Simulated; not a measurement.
G0W0 rungs for B2O3 (Cmc2_1).

```
B O
1.0
     3.90865   -2.30922    0.00000
     3.90865    2.30922    0.00000
     0.00000    0.00000    4.13343
B O
4 6
Direct
  0.32445 0.00556 0.43221
  0.67555 0.99444 0.93221
  0.00556 0.32445 0.93221
  0.99444 0.67555 0.43221
  0.24512 0.75488 0.49981
  0.75488 0.24512 0.99981
  0.66052 0.92112 0.58159
  0.33948 0.07888 0.08159
  0.92112 0.66052 0.08159
  0.07888 0.33948 0.58159
```

The cell and positions are those that the Materials Project relaxed with its own functionals (PBE, PBE+U or r2SCAN), kept fixed.

Runs so far (start LDA, PAW set soft_1 files, 6×6×6 mesh). Times are wall times on 1 × NVIDIA H100 80GB HBM3 (shared by 6 runs) with 2 threads of AMD EPYC 7R13 (Zen 3), shared host, good to a factor of about two.

```
bands summed  cutoff (eV)  gap on the mesh (eV)     time
          83           50                11.139     98 s
         193          100                11.053  2.6 min
         335          150                11.221  4.6 min
```

What should the next rung give, with 576 bands and screening to 220 eV, and where is the limit?

The error falls about as one over the bands when the cutoff rises with them. A line through the two highest rungs given predicts 11.317 eV; the run gave 11.313 eV, close to it. The two highest rungs put the limit near 11.440 eV, the pair below near 11.450 eV; their difference is a rough measure of what is unsettled in bands and cutoff; the mesh is a separate error.

Gaps are over the mesh's points; an edge off the mesh would be missed. Limits: not at the basis limit.

[Paths, hosts, dates, memory and timing lines, banners, echoed tables and standing remarks are left out of the program output.]

[Logs are printed without paths, hosts, clocks, repeated set-up lines and the standing remarks that a program may print on its own settings, such as how far it seeks lower states.]

[Runs of the session that timed out or met a known fault of the program may be left out.]

[Cells called generated may have been cut or substituted from an entry of the Crystallography Open Database or the Materials Project.]

[Hosts, paths, dates, database ids (printed as entryN), source tags and the programs' standing remarks are cut or masked in the printed files.]
